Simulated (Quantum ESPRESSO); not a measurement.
# Simulated XPS, UPS and emission spectra of RbNO3, part 13 of 16

What would valence photoemission of RbNO3 look like, and what sets its shape?

Quantum ESPRESSO 7.5; DFT, PBEsol, plane waves, ultrasoft GBRV pseudopotentials, scalar-relativistic (the session's first sound run).

So far. Step 10 (With LDA: self-consistent run): At this level the gap is 2.93 eV on the k-mesh of the self-consistent run, which can miss the band edges. Step 13 (With LDA: bands): At this level the gap is 2.93 eV on the path.

## (14) Another try: self-consistent run

In this try the input is made faulty on purpose, to show what that does.

This step: DFT, PBEsol, plane waves, ultrasoft GBRV pseudopotentials, scalar-relativistic; changed: electron_maxstep = 5 (Quantum ESPRESSO 7.5).

scf.in

```
&control
  calculation = 'scf'
  prefix = 'pes'
  outdir = './tmp'
  pseudo_dir = './pp'
  tprnfor = .true.
  tstress = .true.
/
&system
  ibrav = 0
  nat = 5
  ntyp = 3
  ecutwfc = 40.0
  ecutrho = 200.0
  occupations = 'smearing'
  nbnd = 30
  smearing = 'fd'
  degauss = 0.00147
/
&electrons
  conv_thr = 3e-08
  mixing_beta = 0.5
  electron_maxstep = 5
/
ATOMIC_SPECIES
Rb 85.4678 rb_pbesol_v1.uspp.F.UPF
O 15.9990 o_pbesol_v1.2.uspp.F.UPF
N 14.0070 n_pbesol_v1.2.uspp.F.UPF
CELL_PARAMETERS angstrom
 2.819723648 1.627968207 3.460266345
 -2.819723648 1.627968207 3.460266345
 0.000000000 -3.255936414 3.460266345
ATOMIC_POSITIONS crystal
Rb 0.505086000 0.505086000 0.505086000
O 0.095100000 0.095100000 0.705558000
O 0.705558000 0.095100000 0.095100000
O 0.095100000 0.705558000 0.095100000
N 0.966257000 0.966257000 0.966257000
K_POINTS automatic
6 6 6 0 0 0
```

Run with:

```sh
OMP_NUM_THREADS=1 mpirun -n 4 pw.x -nk 4 -in scf.in > scf.out
```

Output:

```text
[banner, memory and clock lines left out]
Program PWSCF v.7.5 starts

          URL

     Message from routine setup:
     using ibrav=0 with symmetry is DISCOURAGED, use correct ibrav instead

     G-vector sticks info

     bravais-lattice index     =            0
     lattice parameter (alat)  =       8.9786  a.u.
     unit-cell volume          =     643.1464 (a.u.)^3
     number of atoms/cell      =            5
     number of atomic types    =            3
     number of electrons       =        32.00
     number of Kohn-Sham states=           30
     kinetic-energy cutoff     =      40.0000  Ry
     charge density cutoff     =     200.0000  Ry
     scf convergence threshold =      3.0E-08
     mixing beta               =       0.5000
     number of iterations used =            8  plain     mixing
     Exchange-correlation= SLA  PW   PSX  PSC
                           (   1   4  10   8   0   0   0)

     celldm(1)=   8.978599  celldm(2)=   0.000000  celldm(3)=   0.000000
     celldm(4)=   0.000000  celldm(5)=   0.000000  celldm(6)=   0.000000

     crystal axes: (cart. coord. in units of alat)
               a(1) = (   0.593467   0.342639   0.728282 )
               a(2) = (  -0.593467   0.342639   0.728282 )
               a(3) = (   0.000000  -0.685277   0.728282 )

     reciprocal axes: (cart. coord. in units 2 pi/alat)
               b(1) = (  0.842506  0.486421  0.457698 )
               b(2) = ( -0.842506  0.486421  0.457698 )
               b(3) = (  0.000000 -0.972842  0.457698 )

     PseudoPot. # 1 for Rb read from file:
     ./pp/rb_pbesol_v1.uspp.F.UPF
     Pseudo is Ultrasoft + core correction, Zval =  9.0
     Generated by new atomic code, or converted to UPF format
     Using radial grid of  881 points,  6 beta functions with:
                l(1) =   0
                l(2) =   0
                l(3) =   1
[...]
Q(r) pseudized with  8 coefficients,  rinner =    1.900   1.900   1.900
                                                       1.900   1.900

     PseudoPot. # 2 for O  read from file:
     ./pp/o_pbesol_v1.2.uspp.F.UPF
     Pseudo is Ultrasoft + core correction, Zval =  6.0
     Generated by new atomic code, or converted to UPF format
     Using radial grid of  737 points,  5 beta functions with:
[...]
Q(r) pseudized with  8 coefficients,  rinner =    0.900   0.900   0.900
                                                       0.900   0.900

     PseudoPot. # 3 for N  read from file:
     ./pp/n_pbesol_v1.2.uspp.F.UPF
     Pseudo is Ultrasoft + core correction, Zval =  5.0
     Generated by new atomic code, or converted to UPF format
     Using radial grid of  729 points,  4 beta functions with:
[...]
l(3) =   1
                l(4) =   1
     Q(r) pseudized with  8 coefficients,  rinner =    0.900   0.900   0.900

     atomic species   valence    mass     pseudopotential
     Rb                9.00    85.46780     Rb( 1.00)
     O                 6.00    15.99900     O ( 1.00)
     N                 5.00    14.00700     N ( 1.00)

      6 Sym. Ops. (no inversion) found

   Cartesian axes

     site n.     atom                  positions (alat units)
         1        Rb     tau(   1) = (   0.0000000  -0.0000000   1.1035358  )
         2        O      tau(   2) = (   0.0000000  -0.4183329   0.6523648  )
         3        O      tau(   3) = (   0.3622869   0.2091664   0.6523648  )
         4        O      tau(   4) = (  -0.3622869   0.2091664   0.6523648  )
         5        N      tau(   5) = (   0.0000000  -0.0000000   2.1111240  )

     number of k points=    32  Fermi-Dirac smearing, width (Ry)=  0.0015
                       cart. coord. in units 2pi/alat
        k(    1) = (   0.0000000   0.0000000   0.0000000), wk =   0.0092593
        k(    2) = (   0.0000000  -0.1621404   0.0762830), wk =   0.0555556
        k(    3) = (   0.0000000  -0.3242808   0.1525660), wk =   0.0555556
[...]
k(   31) = (   0.7020886   0.2432106  -0.2288489), wk =   0.0555556
        k(   32) = (   0.0000000   0.0000000  -0.6865468), wk =   0.0092593

     Dense  grid:    30737 G-vectors     FFT dimensions: (  45,  45,  45)

     Smooth grid:    21945 G-vectors     FFT dimensions: (  40,  40,  40)

     Check: negative core charge=   -0.000002

     Initial potential from superposition of free atoms

     starting charge      31.4942, renormalised to      32.0000

     negative rho (up, down):  6.969E-02 0.000E+00
     Starting wfcs are   26 randomized atomic wfcs +    4 random wfcs

     per-process dynamical memory:    40.5 Mb

     Self-consistent Calculation

     iteration #  1     ecut=    40.00 Ry     beta= 0.50
     Davidson diagonalization with overlap
     ethr =  1.00E-02,  avg # of iterations =  5.8

     negative rho (up, down):  6.870E-02 0.000E+00

     total energy              =    -169.61840707 Ry
     estimated scf accuracy    <       0.67095408 Ry

     iteration #  2     ecut=    40.00 Ry     beta= 0.50
     Davidson diagonalization with overlap
     ethr =  2.10E-03,  avg # of iterations =  2.0

     negative rho (up, down):  6.875E-02 0.000E+00

     total energy              =    -169.80285799 Ry
     estimated scf accuracy    <       0.30051429 Ry

     iteration #  3     ecut=    40.00 Ry     beta= 0.50
     Davidson diagonalization with overlap
     ethr =  9.39E-04,  avg # of iterations =  1.1

     negative rho (up, down):  6.896E-02 0.000E+00

     total energy              =    -169.85345958 Ry
     estimated scf accuracy    <       0.00676417 Ry

     iteration #  4     ecut=    40.00 Ry     beta= 0.50
     Davidson diagonalization with overlap
     ethr =  2.11E-05,  avg # of iterations =  4.8

     negative rho (up, down):  6.906E-02 0.000E+00

     total energy              =    -169.85396093 Ry
     estimated scf accuracy    <       0.00033860 Ry

     iteration #  5     ecut=    40.00 Ry     beta= 0.50
     Davidson diagonalization with overlap
     ethr =  1.06E-06,  avg # of iterations =  3.2

     negative rho (up, down):  6.906E-02 0.000E+00

     total energy              =    -169.85399078 Ry
     estimated scf accuracy    <       0.00001043 Ry

     End of self-consistent calculation

     convergence NOT achieved after   5 iterations: stopping

     XML data file, charge density

                                        0.00s GPU  (     191 calls)
```

Run time: 7.5 s. Hardware: 4 MPI ranks of Arm Neoverse V1, shared host.

Residual by cycle:

cycle, log10 residual and a bar from the least value:
```
        1        1.0 ##############################
        2        0.6 ############################
        3       -1.0 ##################
        4       -2.3 #########
        5       -3.8
```

No converged result was reached; the numbers in the log don't describe the system.

After 5 cycles the residual stands at 1.4e-4. The cap of 5 cycles in the input ended the loop.

The fault put into the input: too few SCF iterations (electron_maxstep = 5).

(Part 13 of 16 ends here.)

[Logs are printed without paths, hosts, clocks, repeated set-up lines and the standing remarks that a program may print on its own settings, such as how far it seeks lower states.]

[Hosts, paths, dates, database ids (printed as entryN), source tags and the programs' standing remarks are cut or masked in the printed files.]

[Maps of the electrostatic potential energy from the unnamed code leave out the sawtooth potential of an applied field or a dipole correction, so their vacuum need not be flat; work functions include it.]

[Peak lists hold at most the 14 tallest peaks of each spectrum; further lines can be left out.]
